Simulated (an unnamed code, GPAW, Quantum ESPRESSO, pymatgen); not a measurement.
# MnSi (Brownleeite): a ladder of relaxations against experiment

The experiment: a structure determination of MnSi (Brownleeite) (doi:10.1017/S0885715600017504, 1991; from the Crystallography Open Database) gives coordinates of symmetry P2_13 and, in the standard setting, a = 4.5559 Å; the temperature isn't stated. Of 2 other database entries left by a screen for date, conditions and known doubts (one for each paper, copies merged, outliers from papers on other subjects dropped), 2 agree within 0.3 % on the edges; their volumes differ by -0.5 to +0.1 %. An edge of 4.5598 Å at 298 K is reported in arxiv:cond-mat/0702460. The calculations give a static lattice, without the thermal and zero-point expansion that the measured cell holds, so a cell somewhat smaller than measured can be the better one. How near does each level of theory come, and at what cost?

Program: the unnamed code. Level of theory: plane-wave DFT, scalar-relativistic, without spin-orbit coupling; levels PBE, LDA, PBEsol, r2SCAN, PBE-D3(BJ) and PBE-D4, program as each step says. Results are calculated unless marked as measured.

## 1. The structure

It takes space group P2_13 (No. 198, cubic). Conventional cell: a = 4.556 Å, b = 4.556 Å, c = 4.556 Å, α = 90.00°, β = 90.00°, γ = 90.00°. Nearest to Mn lie 7 Si at 2.30 to 2.52 Å. Nearest to Si lie 7 Mn at 2.30 to 2.52 Å. Farther neighbours are not listed.

As a file:

```cif
data_structure
_symmetry_space_group_name_H-M 'P 1'
_symmetry_Int_Tables_number 1
_cell_length_a 4.5559
_cell_length_b 4.5559
_cell_length_c 4.5559
_cell_angle_alpha 90.000
_cell_angle_beta 90.000
_cell_angle_gamma 90.000
_cell_volume 94.56
loop_
_atom_site_label
_atom_site_type_symbol
_atom_site_fract_x
_atom_site_fract_y
_atom_site_fract_z
_atom_site_occupancy
Mn1 Mn 0.13950 0.13950 0.13950 1
Mn2 Mn 0.36050 0.86050 0.63950 1
Mn3 Mn 0.63950 0.36050 0.86050 1
Mn4 Mn 0.86050 0.63950 0.36050 1
Si5 Si 0.84740 0.84740 0.84740 1
Si6 Si 0.65260 0.15260 0.34740 1
Si7 Si 0.34740 0.65260 0.15260 1
Si8 Si 0.15260 0.34740 0.65260 1
```

## 2. PBE, the base run

PBE is the base level; it sets the cell against which the other runs are read. The cutoff is 420 eV.

The input, input.yaml:

```yaml
crystal:
  lattice:
    - [4.5559, 0.0, 0.0]
    - [0.0, 4.5559, 0.0]
    - [0.0, 0.0, 4.5559]
  atoms:
    - { symbol: Mn, position: [0.1395, 0.1395, 0.1395], spin: 4.0 }
    - { symbol: Mn, position: [0.3605, 0.8605, 0.6395], spin: 4.0 }
    - { symbol: Mn, position: [0.6395, 0.3605, 0.8605], spin: 4.0 }
    - { symbol: Mn, position: [0.8605, 0.6395, 0.3605], spin: 4.0 }
    - { symbol: Si, position: [0.8474, 0.8474, 0.8474] }
    - { symbol: Si, position: [0.6526, 0.1526, 0.3474] }
    - { symbol: Si, position: [0.3474, 0.6526, 0.1526] }
    - { symbol: Si, position: [0.1526, 0.3474, 0.6526] }
magnetization:
  spin_polarized: true
kpoints:
  mp_grid: { grid: [7, 7, 7] }
scf:
  occupations: { method: fermi_dirac, width: 0.05 }
hamiltonian:
  xc: pbe
  pseudopotentials: { kind: paw, paw: { folder: soft_1 } }
relax:
  f_tol: 0.01
  max_steps: 60
  cell: { stress_tol: 0.02 }
output:
  forces: true
  stress: true
  write_density: true
  write_potential: true
  elf: true
  volumetric_format: npy
```

Command:

```console
> dft run input.yaml --threads 4 --pin off --max-ram 16384MiB --backend cpu --events-out ev --progress --plain --runs-dir out
```

Numbers of over 12 decimals in the logs are rounded to 6 here.

The program printed:

```text
Engine: dft, aarch64-unknown-linux-gnu
Pseudopotentials: kind: paw
Pseudopotential: Mn, paw, valence charge 15, recommended cutoff 420 eV (normal), soft_1/Mn.paw
Pseudopotential: Si, paw, valence charge 4, recommended cutoff 420 eV (normal), soft_1/Si.paw
Functional definition: PBE
  parameter kappa = 0.804
  parameter beta = 0.066725
  exchange = pbe_x(kappa = kappa, mu = beta*pi^2/3)
  correlation = pbe_c(beta = beta)
Crystal: 8 atoms, lattice volume = 94.563 Å³
Basis set: ecut = 420 eV, 1839 PW (Γ), exchange–correlation on 64×64×64 points (8 copies of the dense FFT grid, shifted against one another)
Bands: 56, of which v1, the nominal top of the filled ones, is band 38 counted from 1 (37 counted from 0)
Symmetry: 12 space group operations
Space group: P213 (ITA 198), of the structure as read, at distance tolerance 4.6e-5 Å
Magnetic group: BNS 198.9 (UNI 1511), of the structure as read, at distance tolerance 4.6e-5 Å
k-points: 24 of 343 (time reversal used)
Non-local potential: Mn, projectors of the file, l = 0: 3, l = 1: 2, l = 2: 3, l = 3: 1
Non-local potential: Si, projectors of the file, l = 0: 2, l = 1: 2, l = 2: 1
PAW form: soft (Blöchl's): semilocal exchange-correlation on the pseudo side does not see the compensation charge
PAW one-centre angular grid: Mn, 590 points (default); XC on 64 Gauss nodes
PAW one-centre angular grid: Si, 110 points (default); XC on 64 Gauss nodes
Initial density: superposition of atomic densities (chi_scale 0.1, normalization cell)
Starting moments: Σ|m| = 16 μB on 4 of 8 sites
Initial wavefunctions: pseudopotential atomic-orbital guess
Functional: x = pbe(κ = 0.804, μ = 0.219515), c = pbe(β = 0.066725)
SCF iter   1: F=—  HF=-18135.209485 eV  |F-HF|=—  |Δ(HF+E_count)|=         —  Δρ=9.66e-2 (↑9.66e-2 ↓5.02e-2)  dr2=3.43e0  dr2_m=4.22e0  M=10.130 μB ∫|m|=12.232 μB  β_m=0.30  ethr=3.10e-3  ⟨swp⟩=7.2  Hψ=11000  notcnv=0  defer=6
Mixer restart at iter 1: flushing history
preconditioner: auto → Kerker (q_TF=auto, 2.631 Å⁻¹)  [metal: Δε(μ)=0.021 eV  Ē_g=8.599 eV  σ=0.050 eV  W_gap=0.10  n_scr=26 (ndim 8)  ℏωp=25.3 eV  f_vac=0.000  D(μ)=2.91/eV (n_scr^D=18)]
spin=Collinear: Kerker preconditioning applied to the charge; magnetization (m = ρ↑ − ρ↓) channel mixes plain (no charge-response kernel on spin).
SCF iter   2: F=—  HF=-18135.395919 eV  |F-HF|=—  |Δ(HF+E_count)|=   1.86e-1  Δρ=5.42e-2 (↑5.42e-2 ↓5.23e-2)  dr2=6.89e-1  dr2_m=2.27e0  M=9.810 μB ∫|m|=11.983 μB  β_m=0.53  ethr=3.10e-3  ⟨swp⟩=2.5  Hψ=4429  notcnv=0  defer=264
SCF iter   3: F=—  HF=-18139.876508 eV  |F-HF|=—  |Δ(HF+E_count)|=    4.48e0  Δρ=4.26e-2 (↑3.42e-2 ↓4.26e-2)  dr2=5.83e-1  dr2_m=1.22e0  M=8.646 μB ∫|m|=10.843 μB  β_m=0.50  ethr=9.07e-4  ⟨swp⟩=2.2  Hψ=4118  notcnv=0  defer=264
SCF iter   4: F=—  HF=-18141.703998 eV  |F-HF|=—  |Δ(HF+E_count)|=    1.83e0  Δρ=2.15e-2 (↑1.46e-2 ↓2.15e-2)  dr2=2.59e-1  dr2_m=2.65e-1  M=7.930 μB ∫|m|=9.630 μB  β_m=0.85  ethr=7.67e-4  ⟨swp⟩=2.4  Hψ=4503  notcnv=0  defer=270
SCF iter   5: F=—  HF=-18142.996392 eV  |F-HF|=—  |Δ(HF+E_count)|=         —  Δρ=8.33e-2 (↑8.33e-2 ↓6.42e-2)  dr2=2.89e-1  dr2_m=4.63e0  M=4.000 μB ∫|m|=5.003 μB  β_m=1.00  ethr=3.41e-4  ⟨swp⟩=3.0  Hψ=4755  notcnv=0  defer=284
Mixer restart at iter 5: flushing history
SCF iter   6: F=—  HF=-18142.289444 eV  |F-HF|=—  |Δ(HF+E_count)|=   7.07e-1  Δρ=7.98e-3 (↑4.22e-3 ↓7.98e-3)  dr2=5.81e-2  dr2_m=5.11e-3  M=4.031 μB ∫|m|=4.814 μB  β_m=0.85  ethr=6.58e-5  ⟨swp⟩=2.5  Hψ=5847  notcnv=0  defer=324
SCF iter   7: F=—  HF=-18142.286046 eV  |F-HF|=—  |Δ(HF+E_count)|=   3.40e-3  Δρ=1.33e-2 (↑1.33e-2 ↓5.41e-3)  dr2=2.62e-1  dr2_m=1.37e-2  M=3.954 μB ∫|m|=4.638 μB  β_m=0.51  ethr=6.58e-5  ⟨swp⟩=2.8  Hψ=5305  notcnv=0  defer=323  recentre
SCF iter   8: F=—  HF=-18142.228974 eV  |F-HF|=—  |Δ(HF+E_count)|=   5.71e-2  Δρ=2.84e-3 (↑1.90e-3 ↓2.84e-3)  dr2=3.32e-3  dr2_m=3.44e-3  M=3.992 μB ∫|m|=4.714 μB  β_m=0.82  ethr=6.58e-5  ⟨swp⟩=2.0  Hψ=5353  notcnv=0  defer=329
SCF iter   9: F=—  HF=-18142.224555 eV  |F-HF|=—  |Δ(HF+E_count)|=   4.42e-3  Δρ=1.30e-3 (↑1.30e-3 ↓7.43e-4)  dr2=3.21e-3  dr2_m=7.24e-5  M=3.977 μB ∫|m|=4.652 μB  β_m=0.91  ethr=4.36e-6  ⟨swp⟩=2.0  Hψ=4621  notcnv=0  defer=329
SCF iter  10: F=—  HF=-18142.225089 eV  |F-HF|=—  |Δ(HF+E_count)|=   5.35e-4  Δρ=3.24e-4 (↑3.24e-4 ↓2.23e-4)  dr2=8.70e-6  dr2_m=6.29e-5  M=3.975 μB ∫|m|=4.652 μB  β_m=0.95  ethr=4.23e-6  ⟨swp⟩=2.0  Hψ=3541  notcnv=0  defer=329
SCF iter  11: F=—  HF=-18142.225076 eV  |F-HF|=—  |Δ(HF+E_count)|=   1.35e-5  Δρ=6.18e-5 (↑5.61e-5 ↓6.18e-5)  dr2=6.45e-6  dr2_m=3.30e-8  M=3.974 μB ∫|m|=4.648 μB  β_m=0.98  ethr=1.14e-8  ⟨swp⟩=2.0  Hψ=4528  notcnv=0  defer=329
SCF iter  12: F=—  HF=-18142.225083 eV  |F-HF|=—  |Δ(HF+E_count)|=   7.25e-6  Δρ=1.12e-5 (↑1.12e-5 ↓3.93e-6)  dr2=1.64e-7  dr2_m=2.90e-8  M=3.975 μB ∫|m|=4.648 μB  β_m=0.96  ethr=8.49e-9  ⟨swp⟩=3.0  Hψ=5300  notcnv=0  defer=329
SCF iter  13: F=—  HF=-18142.225083 eV  |F-HF|=—  |Δ(HF+E_count)|=   2.19e-8  Δρ=1.45e-6 (↑1.25e-6 ↓1.45e-6)  dr2=6.54e-9  dr2_m=1.08e-10  M=3.975 μB ∫|m|=4.648 μB  β_m=0.96  ethr=2.15e-10  ⟨swp⟩=2.5  Hψ=3429  notcnv=0  defer=329
SCF iter  14: F=-18142.225083 eV  HF=-18142.225083 eV  |F-HF|=3.27e-10  |Δ(HF+E_count)|=  2.22e-10  Δρ=3.38e-7 (↑2.60e-7 ↓3.38e-7)  dr2=3.60e-10  dr2_m=3.90e-12  M=3.975 μB ∫|m|=4.648 μB  ethr=8.61e-12  ⟨swp⟩=4.8  Hψ=12115  notcnv=0
SCF 1 converged in 14 iterations: F = -18142.225083 eV  dr2 = 3.60e-10
  greatest PAW one-centre occupation: 1.000 electrons in one spin orbital (limit 2), on the Mn atom at site 2 (counted from 0), in its partial waves of l = 1
relax step   1: F+E_penalty+E_count = -18142.22508283 eV  Δ(F+E_penalty+E_count) = +0.000e0 eV  max|allowed force component| = 2.419e-1 eV/Å  Δτ_max = 0.0000 Å  P = -5.601 GPa  Ω = 94.563 Å³  (14 SCF iters, dr2 threshold 1.00e-7 eV, accepted)
[...]
relax step   2: F+E_penalty+E_count = -18142.28635860 eV  Δ(F+E_penalty+E_count) = -6.128e-2 eV  max|allowed force component| = 1.187e-1 eV/Å  Δτ_max = 0.0118 Å  P = -1.951 GPa  Ω = 92.957 Å³  energy of the carried Pulay correction = +2.233e-3 eV  (8 SCF iters, dr2 threshold 8.00e-7 eV, accepted)
[...]
relax step   3: F+E_penalty+E_count = -18142.29933184 eV  Δ(F+E_penalty+E_count) = -1.297e-2 eV  max|allowed force component| = 7.601e-3 eV/Å  Δτ_max = 0.0130 Å  P = +0.206 GPa  Ω = 92.168 Å³  energy of the carried Pulay correction = +3.342e-3 eV  (8 SCF iters, dr2 threshold 8.00e-7 eV, accepted)
[...]
relax step   4: F+E_penalty+E_count = -18142.29928958 eV  Δ(F+E_penalty+E_count) = +4.226e-5 eV  max|allowed force component| = 1.330e-3 eV/Å  Δτ_max = 0.0007 Å  P = +0.007 GPa  Ω = 92.247 Å³  energy of the carried Pulay correction = +3.231e-3 eV  (7 SCF iters, dr2 threshold 1.06e-7 eV, accepted)
[...]
relax step   5: F+E_penalty+E_count = -18142.29620520 eV  Δ(F+E_penalty+E_count) = +3.084e-3 eV  max|allowed force component| = 1.256e-3 eV/Å  Δτ_max = 0.0000 Å  P = -0.000 GPa  Ω = 92.247 Å³  stress off target by 5.00e-4 GPa  SCF on the basis re-selected at this cell (its energy is not comparable with the rows above)  (10 SCF iters)
basis re-selected at this cell: Δ(F+E_penalty+E_count) = +3.084e-3 eV, ΔP = -0.007 GPa vs the last step (what re-selecting the basis moved, of the pressure what is left beyond the Pulay correction that the steps carried, after the strain that the cell walked since its last selection, with what the two solves' SCF thresholds leave and, on support functions, any second-order correction that the steps lacked; it is no m [...]
an SCF from ferrimagnetic starting moments (4.00, -4.00, 4.00, 4.00, 0.00, 0.00, 0.00, 0.00 Bohr magnetons, atom by atom) was not made, so that it is not known whether that order lies lower: the deck asks for what bars it, or types moments that do (magnetization.spin_polarized, in the input reference, names some of the keys), or the run goes by scf.lower_state_search: light, the default, which as a rule tries one only behind a close that has lost an order of both signs, or on which an open d or half-filled 4f shell of a PAW file has lost a moment that was set nearer to Hund's than to what is left; [rest of the remark cut]
SCF converged after 10 iterations
Magnetization: 3.9205 μB (39.9602 up, 36.0398 down)
Absolute magnetization: 4.5264 μB (∫|ρ↑−ρ↓|, with the PAW one-centre terms)
Spin contamination: 0.0670 ħ² per cell (⟨S²⟩ above its minimum at these occupations)
Per-site moments (μB) at R_I (Å): [(0.987145, 0.940333), (0.987145, 0.940333), (0.987145, 0.940333), (0.987145, 0.940333), (-0.038041, 0.940333), (-0.038041, 0.940333), (-0.038041, 0.940333), (-0.038041, 0.940333)]
Free energy (F): -18142.296205 eV
Harris-Foulkes:  -18142.296205 eV  (|F-HF|=0.00e0)
Internal energy: -18142.257969 eV  (E = F + TS)
E sigma→0 (E₀):  -18142.277087 eV
Entropy (-TS):   -0.038236 eV (-4.780 meV/atom)
Fermi energy:    16.002187 eV
--- Per-component energies (eV) ---
  E_band       = -724.786005
  E_kinetic    = 1470.698191
  E_local      = -9442.122719  (includes V_loc(G=0)·N_el)
  E_nonlocal   = 1911.880687
  E_hartree    = 3755.076713
  E_xc         = -677.903948
  E_vxc        = -770.368396  (∫ρ·V_xc dr)
  E_paw        = -7353.182160  (= ΣΔE_a)
  E_vpaw       = -1405.027634  (= ΣTr[D̂ρ^β])
  E_aug_tail   = 0.000543  (compensation charges beyond the density's cutoff)
  E_ewald      = -7806.705276
  E_smearing   = -0.038236  (= −TS)
  E_closure    = -0.000000  (closes the sum)
  Σ components = -18142.296205   (vs F -18142.296205, Δ=0.00e0)
--- Forces (eV/Å), atoms counted from 1 ---
  atom   1  Mn    -0.00125649    -0.00125649    -0.00125649
  atom   2  Mn     0.00125649     0.00125649    -0.00125649
  atom   3  Mn    -0.00125649     0.00125649     0.00125649
  atom   4  Mn     0.00125649    -0.00125649     0.00125649
  atom   5  Si     0.00102478     0.00102478     0.00102478
  atom   6  Si    -0.00102478    -0.00102478     0.00102478
  atom   7  Si     0.00102478    -0.00102478    -0.00102478
  atom   8  Si    -0.00102478     0.00102478    -0.00102478
  max |Σ_I F_I| component: 6.44e-17 eV/Å
--- Stress (GPa, compression-positive) ---
       -0.000500       0.000000      -0.000000
        0.000000      -0.000500       0.000000
       -0.000000       0.000000      -0.000500
  P = ⅓ Tr σ = -0.0005 GPa (-0.005 kbar)
--- Band table (eV; the first three rows and the last of 48) ---
  k-point 0 ↑: bands = [... 34 lower, 14.0545, 15.6106, 15.6106, 15.6106, 15.6769, 15.6769, 16.7664, 16.7664, ... 14 higher]
  k-point 1 ↑: bands = [... 34 lower, 14.2814, 15.4205, 15.4331, 15.6385, 15.6817, 15.8722, 16.5322, 16.7149, ... 14 higher]
  k-point 2 ↑: bands = [... 34 lower, 14.3779, 15.0744, 15.3471, 15.5293, 15.7111, 15.9779, 16.3363, 16.5683, ... 14 higher]
  k-point 23 ↓: bands = [... 34 lower, 16.0115, 16.0790, 16.1594, 16.1653, 16.2576, 16.2683, 17.1630, 17.1872, ... 14 higher]
--- Relaxed structure (4 steps of the walk, 4 accepted, 1 SCFs on fresh bases) ---
  F+E_penalty+E_count = -18142.29620520 eV   max|allowed force component| = 1.256e-3 eV/Å   (the final SCF, on the basis selected at the relaxed cell)
  cell:  # Å, volume = 92.2472 Å³
    - [4.518398, 0, 0]
    - [0, 4.518398, 0]
    - [0, 0, 4.518398]
  atoms:
    - { symbol: Mn, position: [0.136449, 0.136449, 0.136449] }
    - { symbol: Mn, position: [0.363551, 0.863551, 0.636449] }
    - { symbol: Mn, position: [0.636449, 0.363551, 0.863551] }
    - { symbol: Mn, position: [0.863551, 0.636449, 0.363551] }
    - { symbol: Si, position: [0.845167, 0.845167, 0.845167] }
    - { symbol: Si, position: [0.654833, 0.154833, 0.345167] }
    - { symbol: Si, position: [0.345167, 0.654833, 0.154833] }
    - { symbol: Si, position: [0.154833, 0.345167, 0.654833] }
```

It took 46 s on 4 threads of Arm Neoverse V1, shared host; peak memory 0.52 GiB.

Step by step:

| step | energy less that of the first step (eV) | largest force component (eV/Å) | pressure (GPa) | volume (Å³) |
| --- | --- | --- | --- | --- |
| 1 | 0.0000 | 0.2419 | -5.60 | 94.56 |
| 2 | -0.0613 | 0.1187 | -1.95 | 92.96 |
| 3 | -0.0742 | 0.0076 | 0.21 | 92.17 |
| 4 | -0.0742 | 0.0013 | 0.01 | 92.25 |
| 5* | -0.0711 | 0.0013 | 0.00 | 92.25 |

Relaxation steps marked * repeat the geometry before them on a plane-wave basis chosen anew for their cell, so energy and pressure can jump there.

Forces are held to the 12 operations that the run works with; a distortion that breaks them can't arise in this run.

| conventional cell, symmetrised | before | after | change |
| --- | --- | --- | --- |
| a (Å) | 4.556 | 4.518 | -0.8 % |
| b (Å) | 4.556 | 4.518 | -0.8 % |
| c (Å) | 4.556 | 4.518 | -0.8 % |
| volume (Å³/atom) | 11.82 | 11.53 | -2.4 % |

The atoms that moved most (Å, as changes of fractional coordinates times the final cell):

| atom | dx | dy | dz | length |
| --- | --- | --- | --- | --- |
| Mn2 | 0.014 | 0.014 | -0.014 | 0.024 |
| Mn3 | -0.014 | 0.014 | 0.014 | 0.024 |
| Mn4 | 0.014 | -0.014 | 0.014 | 0.024 |
| Mn1 | -0.014 | -0.014 | -0.014 | 0.024 |
| Si5 | -0.010 | -0.010 | -0.010 | 0.017 |
| Si6 | 0.010 | 0.010 | -0.010 | 0.017 |
| Si7 | -0.010 | 0.010 | 0.010 | 0.017 |
| Si8 | 0.010 | -0.010 | 0.010 | 0.017 |

Final coordinates:

```xyz
8
Lattice="4.5184 0.0000 0.0000 0.0000 4.5184 0.0000 0.0000 0.0000 4.5184" Properties=species:S:1:pos:R:3 pbc="T T T"
Mn    0.6165    0.6165    0.6165
Mn    1.6427    3.9019    2.8757
Mn    2.8757    1.6427    3.9019
Mn    3.9019    2.8757    1.6427
Si    3.8188    3.8188    3.8188
Si    2.9588    0.6996    1.5596
Si    1.5596    2.9588    0.6996
Si    0.6996    1.5596    2.9588
```

Conventional cell: a = 4.5184 Å (-0.82 %); volume 11.531 Å³ an atom; total moment 3.92 μB a primitive cell.

PBE: volume error -2.4 %.

Spin density in the ac plane at fractional y = 0.136, with atoms of Mn and Si within 0.2 Å of it.

Values in e/Å³, 14 rows by 14 columns, each cell a mean:
```
0.0 0.1 0.1 0.1 0.0 0.0 0.0 0.0 0.0 0.0 0.0 0.0 0.0 0.0
0.0 0.0 0.0 0.0 0.0 0.0 0.0 0.0 0.0 0.0 0.0 0.0 0.0 0.0
0.0 0.0 0.0 0.0 0.0 0.0 0.0 0.0 0.0 0.0 0.0 0.0 0.0 0.0
0.0 0.0 0.0 0.0 0.0 0.0 0.0 0.0 0.0 0.0 0.0 0.0 0.0 0.0
0.0 0.0 0.0 0.0 0.0 0.0 0.0 0.0 0.0 0.0 0.0 0.0 0.0 0.0
0.0 0.0 0.0 0.0 0.0 0.0 0.0 0.0 0.0 0.0 0.0 0.0 0.0 0.0
0.0 0.0 0.0 0.0 0.0 0.0 0.0 0.0 0.0 0.0 0.0 0.0 0.0 0.0
0.0 0.0 0.0 0.0 0.0 0.0 0.0 0.0 0.0 0.0 0.0 0.0 0.0 0.0
0.0 0.0 0.0 0.0 0.0 0.0 0.0 0.0 0.0 0.0 0.0 0.0 0.0 0.0
0.1 0.2 0.2 0.0 0.0 0.0 0.0 0.0 0.0 0.0 0.0 0.0 0.0 0.0
0.3 0.7 0.7 0.2 0.1 0.0 0.0 0.0 0.0 0.0 0.0 0.0 0.0 0.1
0.5 1.4 1.8 0.7 0.2 0.0 0.0 0.0 0.0 0.0 0.0 0.0 0.0 0.1
0.3 1.0 1.4 0.7 0.2 0.0 0.0 0.0 0.0 0.0 0.0 0.0 0.0 0.1
0.1 0.3 0.5 0.3 0.1 0.0 0.0 0.0 0.0 0.0 0.0 0.0 0.0 0.0
```
Columns run along a (4.5 Å), rows up along c (4.5 Å). Atoms in or near the plane, at fractional coordinates: Mn at (0.14, 0.14), Si at (0.65, 0.35).

ELF in the ac plane at fractional y = 0.136, with atoms of Mn and Si within 0.2 Å of it. It is the smooth field of the valence electrons, not physical close to the nuclei.

Values, 14 rows by 14 columns, each cell a mean:
```
0.21 0.19 0.21 0.20 0.22 0.29 0.28 0.22 0.19 0.20 0.26 0.42 0.49 0.38
0.39 0.34 0.34 0.37 0.39 0.37 0.28 0.20 0.18 0.20 0.26 0.41 0.51 0.49
0.52 0.55 0.58 0.57 0.50 0.41 0.33 0.25 0.20 0.22 0.28 0.39 0.46 0.49
0.49 0.58 0.64 0.62 0.52 0.39 0.36 0.35 0.30 0.30 0.32 0.33 0.34 0.38
0.40 0.54 0.64 0.63 0.50 0.36 0.35 0.42 0.46 0.44 0.39 0.29 0.24 0.27
0.36 0.54 0.67 0.65 0.50 0.36 0.40 0.53 0.63 0.61 0.50 0.33 0.22 0.22
0.37 0.53 0.65 0.63 0.51 0.43 0.52 0.64 0.65 0.57 0.49 0.40 0.31 0.27
0.35 0.42 0.50 0.53 0.50 0.51 0.62 0.61 0.45 0.36 0.32 0.42 0.46 0.37
0.25 0.21 0.22 0.26 0.36 0.53 0.65 0.52 0.35 0.40 0.32 0.48 0.59 0.44
0.23 0.28 0.29 0.21 0.21 0.43 0.65 0.55 0.34 0.36 0.36 0.58 0.62 0.37
0.36 0.54 0.58 0.40 0.22 0.30 0.62 0.65 0.47 0.39 0.48 0.65 0.52 0.27
0.47 0.71 0.77 0.58 0.30 0.22 0.52 0.66 0.64 0.60 0.63 0.60 0.37 0.21
0.41 0.65 0.71 0.54 0.28 0.20 0.41 0.52 0.53 0.52 0.53 0.49 0.32 0.19
0.25 0.41 0.47 0.35 0.20 0.21 0.33 0.34 0.31 0.32 0.36 0.44 0.38 0.21
```
Columns run along a (4.5 Å), rows up along c (4.5 Å). Atoms in or near the plane, at fractional coordinates: Mn at (0.14, 0.14), Si at (0.65, 0.35).

## 3. LDA

LDA binds too strongly as a rule, so it should give a small cell.

Changes to input.yaml since step 2:

```diff
@@ -21,4 +21,4 @@
 hamiltonian:
-  xc: pbe
-  pseudopotentials: { kind: paw, paw: { folder: soft_1 } }
+  xc: lda
+  pseudopotentials: { kind: paw, paw: { folder: soft_1 }, xc_functional: pbe }
 relax:
@@ -30,5 +30 @@
   stress: true
-  write_density: true
-  write_potential: true
-  elf: true
-  volumetric_format: npy
```

The program printed:

```text
[...]
Crystal: 8 atoms, lattice volume = 94.563 Å³
Basis set: ecut = 420 eV, 1839 PW (Γ)
Bands: 56, of which v1, the nominal top of the filled ones, is band 38 counted from 1 (37 counted from 0)
Symmetry: 12 space group operations
[...]
k-points: 24 of 343 (time reversal used)
[...]
- { symbol: Mn, position: [0.362638, 0.862638, 0.637362] }
    - { symbol: Mn, position: [0.637362, 0.362638, 0.862638] }
    - { symbol: Mn, position: [0.862638, 0.637362, 0.362638] }
    - { symbol: Si, position: [0.845419, 0.845419, 0.845419] }
    - { symbol: Si, position: [0.654581, 0.154581, 0.345419] }
    - { symbol: Si, position: [0.345419, 0.654581, 0.154581] }
    - { symbol: Si, position: [0.154581, 0.345419, 0.654581] }
[key lines of the parts left out:]
SCF converged after 5 iterations
Magnetization: 2.3534 μB (39.1767 up, 36.8233 down)
Free energy (F): -17804.257305 eV
Fermi energy:    16.758964 eV
P = ⅓ Tr σ = -0.0003 GPa (-0.003 kbar)
```

Elapsed: 67 s, on 4 threads; peak memory 0.51 GiB; 4.3 min of CPU time.

The PAW files were generated with PBE; the program regenerates their frozen core and local potential for this functional.

Conventional cell: a = 4.4273 Å (-2.82 %); volume 10.847 Å³ an atom; total moment 2.35 μB a primitive cell.

LDA: volume error -8.2 %, against -2.4 % for PBE; the edges move by 2.02 % at most. The moment changes too, from 3.92 to 2.35 μB, and moment and volume are coupled.

(Part 1 of 2 ends here.)

[Logs are printed without paths, hosts, clocks, repeated set-up lines and the standing remarks that a program may print on its own settings, such as how far it seeks lower states.]

[Hosts, paths, dates, database ids (printed as entryN), source tags and the programs' standing remarks are cut or masked in the printed files.]

[Quantum ESPRESSO's closing line is left out.]

[This study's Quantum ESPRESSO runs used version 7.5.]
